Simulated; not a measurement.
# Cu_i (void) in ZnO (P6_3mc), charge +1

How does the lattice of ZnO (P6_3mc) respond to Cu_i (void) at charge +1, and which states lie at the filling edge? The model is a cell of 72 host atoms with 1 Cu put in.

Method: plane-wave PAW DFT, r2SCAN; relaxation and single points of a defect supercell at fixed charge in a uniform background.

## Step 1: Set-up

The cell holds 73 atoms: 36 Zn, 36 O and 1 Cu. Its edges and angles: a = 9.705 Å, b = 9.705 Å, c = 10.424 Å, α = 90.0°, β = 90.0°, γ = 120.0°. It derives from ZnO (space group P6_3mc). Nearest the centre at fractional (0.667, 0.667, 0.095): Cu73 at 0.00 Å, O68 at 2.11 Å, O60 at 2.11 Å, Zn66 at 2.11 Å, O36 at 2.11 Å, Zn58 at 2.11 Å, Zn34 at 2.11 Å, Zn65 at 2.47 Å. The cell carries charge +1.

Structure file:

```xyz
73
Lattice="9.7047 0.0000 0.0000 -4.8523 8.4045 0.0000 0.0000 0.0000 10.4244" Properties=species:S:1:pos:R:3 pbc="T T T"
Zn    1.6174    0.9338    2.6083
Zn    0.0000    1.8677    0.0022
O     1.6174    0.9338    4.5862
O     0.0000    1.8677    1.9801
Zn    1.6174    0.9338    7.8205
Zn    0.0000    1.8677    5.2144
O     1.6174    0.9338    9.7984
O     0.0000    1.8677    7.1923
Zn    0.0000    3.7353    2.6083
Zn   -1.6174    4.6692    0.0022
O     0.0000    3.7353    4.5862
O    -1.6174    4.6692    1.9801
Zn    0.0000    3.7353    7.8205
Zn   -1.6174    4.6692    5.2144
O     0.0000    3.7353    9.7984
O    -1.6174    4.6692    7.1923
Zn   -1.6174    6.5368    2.6083
Zn   -3.2349    7.4707    0.0022
O    -1.6174    6.5368    4.5862
O    -3.2349    7.4707    1.9801
Zn   -1.6174    6.5368    7.8205
Zn   -3.2349    7.4707    5.2144
O    -1.6174    6.5368    9.7984
O    -3.2349    7.4707    7.1923
Zn    4.8523    0.9338    2.6083
Zn    3.2349    1.8677    0.0022
O     4.8523    0.9338    4.5862
O     3.2349    1.8677    1.9801
Zn    4.8523    0.9338    7.8205
Zn    3.2349    1.8677    5.2144
O     4.8523    0.9338    9.7984
O     3.2349    1.8677    7.1923
Zn    3.2349    3.7353    2.6083
Zn    1.6174    4.6692    0.0022
O     3.2349    3.7353    4.5862
O     1.6174    4.6692    1.9801
Zn    3.2349    3.7353    7.8205
Zn    1.6174    4.6692    5.2144
O     3.2349    3.7353    9.7984
O     1.6174    4.6692    7.1923
Zn    1.6174    6.5368    2.6083
Zn    0.0000    7.4707    0.0022
O     1.6174    6.5368    4.5862
O     0.0000    7.4707    1.9801
Zn    1.6174    6.5368    7.8205
Zn    0.0000    7.4707    5.2144
O     1.6174    6.5368    9.7984
O     0.0000    7.4707    7.1923
Zn    8.0872    0.9338    2.6083
Zn    6.4698    1.8677    0.0022
O     8.0872    0.9338    4.5862
O     6.4698    1.8677    1.9801
Zn    8.0872    0.9338    7.8205
Zn    6.4698    1.8677    5.2144
O     8.0872    0.9338    9.7984
O     6.4698    1.8677    7.1923
Zn    6.4698    3.7353    2.6083
Zn    4.8523    4.6692    0.0022
O     6.4698    3.7353    4.5862
O     4.8523    4.6692    1.9801
Zn    6.4698    3.7353    7.8205
Zn    4.8523    4.6692    5.2144
O     6.4698    3.7353    9.7984
O     4.8523    4.6692    7.1923
Zn    4.8523    6.5368    2.6083
Zn    3.2349    7.4707    0.0022
O     4.8523    6.5368    4.5862
O     3.2349    7.4707    1.9801
Zn    4.8523    6.5368    7.8205
Zn    3.2349    7.4707    5.2144
O     4.8523    6.5368    9.7984
O     3.2349    7.4707    7.1923
Cu    3.2349    5.6030    0.9911
```

Known beforehand: the electronic dielectric constant, (5.30, 5.30, 5.34), and the static one, (10.07, 10.07, 10.93), from a response run on this crystal (DFPT, PBEsol) at that run's own cell.

The cell's shortest repeat is 9.7 Å.

## Step 2: Relaxation, r2SCAN

Each atom starts 0.05 Å or so off its site in a random direction: a symmetric start keeps its symmetry, and would miss off-centre moves and Jahn–Teller distortions. Forces are taken at one point at (¼, ¼, ¼). The cell holds 1 electron fewer than the neutral one, with a uniform background that keeps it neutral on the whole.

File qp1.relax/input.yaml:

```yaml
crystal:
  lattice:
    - [3.23489549, 0.0, 0.0]
    - [-1.61744775, 2.80150168, 0.0]
    - [0.0, 0.0, 5.2122085]
  atoms:
    - { symbol: Zn, position: [0.66666667, 0.33333333, 0.50041752] }
    - { symbol: Zn, position: [0.33333333, 0.66666667, 0.00041752] }
    - { symbol: O, position: [0.66666667, 0.33333333, 0.87989248] }
    - { symbol: O, position: [0.33333333, 0.66666667, 0.37989248] }
  supercell: [3, 3, 2]
  defects:
    - { interstitial: { symbol: Cu, position: [0.666667, 0.666667, 0.095078] } }
total_charge: 1
basis:
  ecutwfc: 500
  xc_grid: 2
hamiltonian:
  xc: r2scan
  pseudopotentials: { kind: paw, paw: { folder: soft_1 } }
kpoints:
  mp_grid: { grid: [1, 1, 1], shift: [0.25, 0.25, 0.25] }
scf:
  occupations: { method: fixed }
  max_iter: 80
output:
  forces: true
  charged_corrections: { epsilon: [5.3, 5.3, 5.34], static_epsilon: [10.07, 10.07, 10.93] }
relax:
  f_tol: 0.02
  max_steps: 80
  random_displacement: { amplitude: 0.05, seed: 5909 }
checkpoint:
  write: "../qp1.relax.run"
  compress: false
  write_wavefunctions: true
  write_every: 100000
```

On the command line:

```sh
$ dft run input.yaml --threads 4 --pin off --max-ram 15073MiB --backend cpu --events-out ev --progress --plain --runs-dir out
```

Numbers of over 12 decimals in the logs are rounded to 6 here.

Log:

```text
[... repeated set-up lines and file paths are left out, and long positions are rounded to six places ...]
Engine: dft, aarch64-unknown-linux-gnu
Pseudopotentials: kind: paw
Pseudopotential: Zn, paw, valence charge 12, recommended cutoff 500 eV (meta_gga), soft_1/Zn.paw
Pseudopotential: O, paw, valence charge 6, recommended cutoff 500 eV (meta_gga), soft_1/O.paw
Pseudopotential: Cu, paw, valence charge 19, recommended cutoff 500 eV (meta_gga), soft_1/Cu.paw
Functional definition: r2SCAN
  parameter k0 = 0.174
  parameter k1 = 0.065
  parameter a1 = 4.9479
  exchange = r2scan_x(k0 = k0, k1 = k1, a1 = a1)
  correlation = r2scan_c
Crystal: 73 atoms, lattice volume = 850.248 Å³
Basis set: ecut = 500 eV, 21561 PW (Γ), exchange–correlation on 144×144×160 points (8 copies of the dense FFT grid, shifted against one another)
Bands: 406, of which v1, the nominal top of the filled ones, is band 333 counted from 1 (332 counted from 0)
Symmetry: 1 space group operations
k-points: 1
Non-local potential: Zn, projectors of the file, l = 0: 2, l = 1: 2, l = 2: 3, l = 3: 1
Non-local potential: O, projectors of the file, l = 0: 2, l = 1: 2, l = 2: 1
Non-local potential: Cu, projectors of the file, l = 0: 3, l = 1: 2, l = 2: 3, l = 3: 1
PAW form: soft (Blöchl's): semilocal exchange-correlation on the pseudo side does not see the compensation charge
PAW frozen core: Zn, regenerated for the run's functional (the file was generated under x = pbe(κ = 0.804, μ = 0.219515), c = pbe(β = 0.066725))
PAW frozen core: O, regenerated for the run's functional (the file was generated under x = pbe(κ = 0.804, μ = 0.219515), c = pbe(β = 0.066725))
PAW frozen core: Cu, regenerated for the run's functional (the file was generated under x = pbe(κ = 0.804, μ = 0.219515), c = pbe(β = 0.066725))
PAW one-centre angular grid: Zn, 590 points (default); XC on 160 Gauss nodes
PAW one-centre angular grid: O, 302 points (default); XC on 160 Gauss nodes
PAW one-centre angular grid: Cu, 590 points (default); XC on 160 Gauss nodes
Initial density: superposition of atomic densities (chi_scale 0.1, normalization cell, long waves kept (reshape's long-wave potential 0.29 eV rms))
Initial wavefunctions: pseudopotential atomic-orbital guess
Functional: x = r2scan, c = r2scan; τ floored in thin density (d = 2e-4 eV/Å³)
SCF iter   1: F=—  HF=-146874.122259 eV  |F-HF|=—  |Δ(HF+E_count)|=         —  Δρ=1.32e-1  dr2=8.04e1  dr2_τ=1.47e0  ethr=3.10e-3  ⟨swp⟩=4.0  Hψ=1476  notcnv=0  defer=71
preconditioner: auto → Resta (q_TF=auto, 2.619 Å⁻¹)  ε∞=5.8  [insulator: Δε(μ)=2.436 eV  Ē_g=14.893 eV  n_scr=242 (ndim 8)  ℏωp=32.7 eV  f_vac=0.000  ε∞_Penn≈5.8]
SCF iter   2: F=—  HF=-146853.473105 eV  |F-HF|=—  |Δ(HF+E_count)|=    2.06e1  Δρ=3.18e-2  dr2=7.85e0  dr2_τ=3.79e-1  ethr=3.10e-3  ⟨swp⟩=3.0  Hψ=783  notcnv=0  defer=71
SCF iter   3: F=—  HF=-146852.303274 eV  |F-HF|=—  |Δ(HF+E_count)|=    1.17e0  Δρ=2.31e-2  dr2=4.04e0  dr2_τ=8.98e-2  ethr=1.18e-3  ⟨swp⟩=2.0  Hψ=779  notcnv=0  defer=71
SCF iter   4: F=—  HF=-146852.328261 eV  |F-HF|=—  |Δ(HF+E_count)|=   2.50e-2  Δρ=1.49e-2  dr2=9.88e-1  dr2_τ=2.70e-2  ethr=6.06e-4  ⟨swp⟩=4.0  Hψ=687  notcnv=0  defer=71
SCF iter   5: F=—  HF=-146852.374988 eV  |F-HF|=—  |Δ(HF+E_count)|=   4.67e-2  Δρ=7.27e-3  dr2=2.76e-1  dr2_τ=9.84e-3  ethr=1.48e-4  ⟨swp⟩=2.0  Hψ=779  notcnv=0  defer=71
SCF iter   6: F=—  HF=-146852.418027 eV  |F-HF|=—  |Δ(HF+E_count)|=   4.30e-2  Δρ=2.65e-3  dr2=6.50e-2  dr2_τ=1.02e-3  ethr=4.15e-5  ⟨swp⟩=2.0  Hψ=779  notcnv=0  defer=71
SCF iter   7: F=—  HF=-146852.420109 eV  |F-HF|=—  |Δ(HF+E_count)|=   2.08e-3  Δρ=9.73e-4  dr2=6.73e-3  dr2_τ=2.81e-4  ethr=9.77e-6  ⟨swp⟩=3.0  Hψ=674  notcnv=0  defer=71
SCF iter   8: F=—  HF=-146852.420262 eV  |F-HF|=—  |Δ(HF+E_count)|=   1.53e-4  Δρ=2.71e-4  dr2=4.38e-4  dr2_τ=2.15e-5  ethr=1.01e-6  ⟨swp⟩=2.0  Hψ=672  notcnv=0  defer=71
SCF iter   9: F=—  HF=-146852.420397 eV  |F-HF|=—  |Δ(HF+E_count)|=   1.35e-4  Δρ=2.05e-4  dr2=2.10e-4  dr2_τ=9.76e-6  ethr=6.58e-8  ⟨swp⟩=2.0  Hψ=666  notcnv=0  defer=71
SCF iter  10: F=—  HF=-146852.420292 eV  |F-HF|=—  |Δ(HF+E_count)|=   1.04e-4  Δρ=4.06e-5  dr2=1.23e-5  dr2_τ=4.34e-7  ethr=3.15e-8  ⟨swp⟩=2.0  Hψ=666  notcnv=0  defer=71
SCF iter  11: F=-146852.420289 eV  HF=-146852.420299 eV  |F-HF|=9.61e-6  |Δ(HF+E_count)|=   6.45e-6  Δρ=3.77e-5  dr2=6.67e-6  dr2_τ=3.35e-7  ethr=1.50e-9  ⟨swp⟩=4.0  Hψ=1369  notcnv=0
SCF 1 converged in 11 iterations: F = -146852.420289 eV  dr2 = 6.67e-6
  greatest PAW one-centre occupation: 1.002 electrons in one spin orbital (limit 2), on the Cu atom at site 72 (counted from 0), in its partial waves of l = 0
relax step   1: F+E_penalty+E_count = -146852.42028926 eV  Δ(F+E_penalty+E_count) = +0.000e0 eV  max|allowed force component| = 3.426e0 eV/Å  Δτ_max = 0.0000 Å  (11 SCF iters, dr2 threshold 1.00e-5 eV, accepted)
[... the SCF cycles and remarks between the steps are left out from here to the last step ...]
relax step   2: F+E_penalty+E_count = -146854.03007164 eV  Δ(F+E_penalty+E_count) = -1.610e0 eV  max|allowed force component| = 1.734e0 eV/Å  Δτ_max = 0.0904 Å  (7 SCF iters, dr2 threshold 1.00e-4 eV, accepted)
relax step   3: F+E_penalty+E_count = -146855.02966687 eV  Δ(F+E_penalty+E_count) = -9.996e-1 eV  max|allowed force component| = 3.816e-1 eV/Å  Δτ_max = 0.2000 Å  (7 SCF iters, dr2 threshold 1.00e-4 eV, accepted)
relax step   4: F+E_penalty+E_count = -146855.06567137 eV  Δ(F+E_penalty+E_count) = -3.600e-2 eV  max|allowed force component| = 2.112e-1 eV/Å  Δτ_max = 0.1749 Å  (7 SCF iters, dr2 threshold 9.10e-6 eV, accepted)
relax step   5: F+E_penalty+E_count = -146855.07538796 eV  Δ(F+E_penalty+E_count) = -9.717e-3 eV  max|allowed force component| = 4.808e-2 eV/Å  Δτ_max = 0.0365 Å  (7 SCF iters, dr2 threshold 2.79e-6 eV, accepted)
SCF iter   1: F=—  HF=-146855.073324 eV  |F-HF|=—  |Δ(HF+E_count)|=         —  Δρ=8.39e-4  dr2=3.22e-3  dr2_τ=1.19e-2  ethr=4.18e-6  ⟨swp⟩=5.0  Hψ=920  notcnv=0  defer=71
SCF iter   2: F=—  HF=-146855.076079 eV  |F-HF|=—  |Δ(HF+E_count)|=   2.75e-3  Δρ=4.40e-4  dr2=6.84e-4  dr2_τ=2.09e-5  ethr=4.84e-7  ⟨swp⟩=2.0  Hψ=779  notcnv=0  defer=71
SCF iter   3: F=—  HF=-146855.076077 eV  |F-HF|=—  |Δ(HF+E_count)|=   2.35e-6  Δρ=1.51e-4  dr2=1.23e-4  dr2_τ=1.07e-5  ethr=1.03e-7  ⟨swp⟩=2.0  Hψ=672  notcnv=0  defer=70
SCF iter   4: F=—  HF=-146855.076059 eV  |F-HF|=—  |Δ(HF+E_count)|=   1.79e-5  Δρ=8.41e-5  dr2=3.84e-5  dr2_τ=1.30e-6  ethr=1.84e-8  ⟨swp⟩=3.0  Hψ=674  notcnv=0  defer=67
SCF iter   5: F=—  HF=-146855.076751 eV  |F-HF|=—  |Δ(HF+E_count)|=   6.92e-4  Δρ=2.17e-5  dr2=4.07e-6  dr2_τ=2.57e-7  ethr=5.77e-9  ⟨swp⟩=3.0  Hψ=674  notcnv=0  defer=67
SCF iter   6: F=—  HF=-146855.076751 eV  |F-HF|=—  |Δ(HF+E_count)|=   2.09e-7  Δρ=9.07e-6  dr2=1.17e-6  dr2_τ=2.72e-8  ethr=6.11e-10  ⟨swp⟩=2.0  Hψ=672  notcnv=0  defer=67
SCF iter   7: F=—  HF=-146855.076751 eV  |F-HF|=—  |Δ(HF+E_count)|=   5.32e-8  Δρ=4.42e-6  dr2=1.91e-7  dr2_τ=9.18e-9  ethr=1.76e-10  ⟨swp⟩=2.0  Hψ=667  notcnv=0  defer=67
SCF iter   8: F=-146855.076751 eV  HF=-146855.076751 eV  |F-HF|=1.09e-8  |Δ(HF+E_count)|=   3.82e-8  Δρ=1.57e-6  dr2=1.95e-8  dr2_τ=9.92e-10  ethr=1.50e-11  ⟨swp⟩=4.0  Hψ=1369  notcnv=0
SCF 6 converged in 8 iterations: F = -146855.076751 eV  dr2 = 1.95e-8
relax step   6: F+E_penalty+E_count = -146855.07675105 eV  Δ(F+E_penalty+E_count) = -1.363e-3 eV  max|allowed force component| = 9.905e-3 eV/Å  Δτ_max = 0.0090 Å  (8 SCF iters, accepted)
NSCF: frozen V_eff on 1 k-points
the band table was solved once a step of the walk had ended and its energy, with any forces and stress, was formed, with the checks that follow a solve (1575 applications of the Hamiltonian). They found nothing against the state; [...]
iter 1 solved again at ethr=2.91e-12 eV; its pass at ethr=3.10e-3 eV (dr2=1.94e-8 eV) is discarded
SCF iter   1: F=—  HF=-146855.076751 eV  |F-HF|=—  |Δ(HF+E_count)|=         —  Δρ=1.56e-6  dr2=1.95e-8  dr2_τ=9.90e-10  ethr=2.91e-12  ⟨swp⟩=3.0  Hψ=1458  notcnv=0
SCF iter   2: F=-146855.076751 eV  HF=-146855.076751 eV  |F-HF|=2.59e-9  |Δ(HF+E_count)|=   1.28e-9  Δρ=8.36e-7  dr2=8.43e-9  dr2_τ=1.83e-10  ethr=2.91e-12  ⟨swp⟩=3.0  Hψ=1036  notcnv=0
SCF 7 converged in 2 iterations: F = -146855.076751 eV  dr2 = 8.43e-9
NSCF: frozen V_eff on 1 k-points
the band table was solved once a step of the walk had ended and its energy, with any forces and stress, was formed, with the checks that follow a solve (1138 applications of the Hamiltonian). They found nothing against the state; [...]
SCF converged after 2 iterations
Free energy (F): -146855.076751 eV
Harris-Foulkes:  -146855.076751 eV  (|F-HF|=2.59e-9)
Internal energy: -146855.076751 eV  (E = F + TS)
E sigma→0 (E₀):  -146855.076751 eV
Fermi energy:    7.730422 eV
--- Per-component energies (eV) ---
  E_band       = 490.395947
  E_kinetic    = 11596.301489
  E_local      = -86230.523061  (includes V_loc(G=0)·N_el)
  E_nonlocal   = 32722.081869
  E_hartree    = 32953.111160
  E_xc         = -5100.785450
  E_vxc        = -5566.537120  (∫ρ·V_xc dr)
  E_paw        = -76844.233610  (= ΣΔE_a)
  E_vpaw       = -18264.861366  (= ΣTr[D̂ρ^β])
  E_aug_tail   = 0.012201  (compensation charges beyond the density's cutoff)
  E_vtau       = 327.703486  (kinetic-family band-sum trace: ∫τ·v_τ [+ j·A + Jᵃ·Aᵃ] dr)
  E_ewald      = -55943.016156
  E_core_change = -8.025194  (= ΣΔE_core)
  E_smearing   = -0.000000  (= −TS)
  E_closure    = -0.000000  (closes the sum)
  E_deformation_potential = 14.438333  (in the stress; not in F)
  Σ components = -146855.076751   (vs F -146855.076751, Δ=0.00e0)
--- Forces (eV/Å), atoms counted from 1 ---
  atom   1  Zn     0.00121067    -0.00071892    -0.00067731
  atom   2  Zn     0.00011832     0.00043416    -0.00185276
  [... 30 atoms left out ...]
  atom  33  Zn     0.00198808     0.00153413     0.00397460
  atom  34  Zn    -0.00412765     0.00339102    -0.00053880
  [... 1 atom left out ...]
  atom  36  O     -0.00332991    -0.00544849     0.00614275
  [... 4 atoms left out ...]
  atom  41  Zn     0.00281518     0.00034186    -0.00443866
  [... 16 atoms left out ...]
  atom  58  Zn     0.00372169    -0.00208164    -0.00092422
  [... 1 atom left out ...]
  atom  60  O     -0.00533189     0.00083347    -0.00087719
  [... 4 atoms left out ...]
  atom  65  Zn    -0.00137852    -0.00191734     0.00267369
  atom  66  Zn    -0.00433565     0.00388588     0.00093638
  [... 1 atom left out ...]
  atom  68  O      0.00008781     0.00743068     0.00551183
  [... 4 atoms left out ...]
  atom  73  Cu     0.00988248    -0.00459578    -0.00232048
  max |Σ_I F_I| component: 6.75e-3 eV/Å
--- Charged-cell corrections in eV (Makov–Payne, q = +1.000 e, ε = [10.070, 10.070, 10.930]) ---
  F (periodic)     = -146855.076751  (uncorrected; the corrections below are reported, never added to it)
  E_corr1          = +0.209311  (monopole, q²α_M/2ε̄L, of the cell on which ε is isotropic)
  F Makov-Payne    = -146854.867440  (F + E_corr1; no measured alignment; for a localised charge, not one spread in a band: unchecked)
  no potential alignment in this run, which stands beside a crystal: run the host's input off dft write-host-input, and read the two finished runs by dft place-levels (neither reads a slab, a wire or a sheet, whose cell leaves a vacuum)
--- Band table (eV) ---
  k-point 0: bands = ["-106.8694", "-62.8946", "-62.6939", "-62.6860", [... 398 left out ...] "17.9594", "18.0520", "18.0741", "18.0965"]
--- Relaxed structure (6 steps of the walk, 6 accepted, 0 SCFs on fresh bases) ---
  F+E_penalty+E_count = -146855.07675105 eV   max|allowed force component| = 9.905e-3 eV/Å
  atoms:
    - { symbol: Zn, position: [0.222587, 0.111540, 0.250576] }
    - { symbol: Zn, position: [0.111711, 0.222439, 0.000249] }
    [... 30 atoms left out ...]
    - { symbol: Zn, position: [0.548087, 0.427586, 0.261372] }
    - { symbol: Zn, position: [0.435517, 0.551629, -0.010856] }
    [... 1 atom left out ...]
    - { symbol: O, position: [0.440399, 0.552945, 0.190131] }
    [... 4 atoms left out ...]
    - { symbol: Zn, position: [0.547686, 0.786217, 0.261532] }
    [... 16 atoms left out ...]
    - { symbol: Zn, position: [0.782718, 0.551374, -0.010734] }
    [... 1 atom left out ...]
    - { symbol: O, position: [0.780644, 0.553340, 0.190349] }
    [... 4 atoms left out ...]
    - { symbol: Zn, position: [0.906623, 0.785964, 0.261438] }
    - { symbol: Zn, position: [0.782558, 0.898682, -0.010979] }
    [... 1 atom left out ...]
    - { symbol: O, position: [0.781146, 0.893742, 0.190142] }
    [... 4 atoms left out ...]
    - { symbol: Cu, position: [0.667124, 0.667489, 0.132149] }
```

Elapsed: 3.7 min, on 4 threads of Arm Neoverse V2, shared host; peak memory 3 GiB; 14 min of CPU time.

Relaxation path:

```
step  energy less that of the first step (eV)  largest force component (eV/Å)
   1                                   0.0000                          3.4257
   2                                  -1.6098                          1.7335
   3                                  -2.6094                          0.3816
   4                                  -2.6454                          0.2112
   5                                  -2.6551                          0.0481
   6                                  -2.6565                          0.0099
```

The atoms that moved most (Å, from the sites as typed, ahead of the random displacement, the mean shift of all atoms taken out):

```
atom      dx      dy      dz  length
Cu73  -0.003   0.004   0.379   0.379
Zn65   0.129   0.066   0.110   0.182
Zn33   0.006  -0.144   0.109   0.181
Zn41  -0.120   0.068   0.111   0.177
Zn66  -0.004   0.079  -0.124   0.147
Zn34  -0.071  -0.036  -0.123   0.146
Zn58   0.065  -0.038  -0.121   0.143
 O55  -0.002   0.045  -0.037   0.058
```

The largest force component ends at 0.0099 eV/Å, within the tolerance of 0.02 eV/Å. The energy fell by 2.66 eV, counted from the randomly displaced start.

Neighbours of Cu73 at the end:

```
atom  distance (Å)
 O68         1.995
 O36         1.999
 O60         2.007
Zn41         2.414
Zn65         2.422
Zn33         2.425
Zn66         2.450
Zn58         2.452
Zn34         2.452
```

[end of part 1 of 2]

[Logs are printed without paths, hosts, clocks, repeated set-up lines and the standing remarks that a program may print on its own settings, such as how far it seeks lower states.]

[Hosts, paths, dates, database ids (printed as entryN), source tags and the programs' standing remarks are cut or masked in the printed files.]

[A defect's name tells the site on which it was built; relaxed atoms can leave that site.]

[For some hosts the program warned that the k-mesh of the response run may be too coarse for force constants and the static dielectric constant; such warnings are not shown here.]
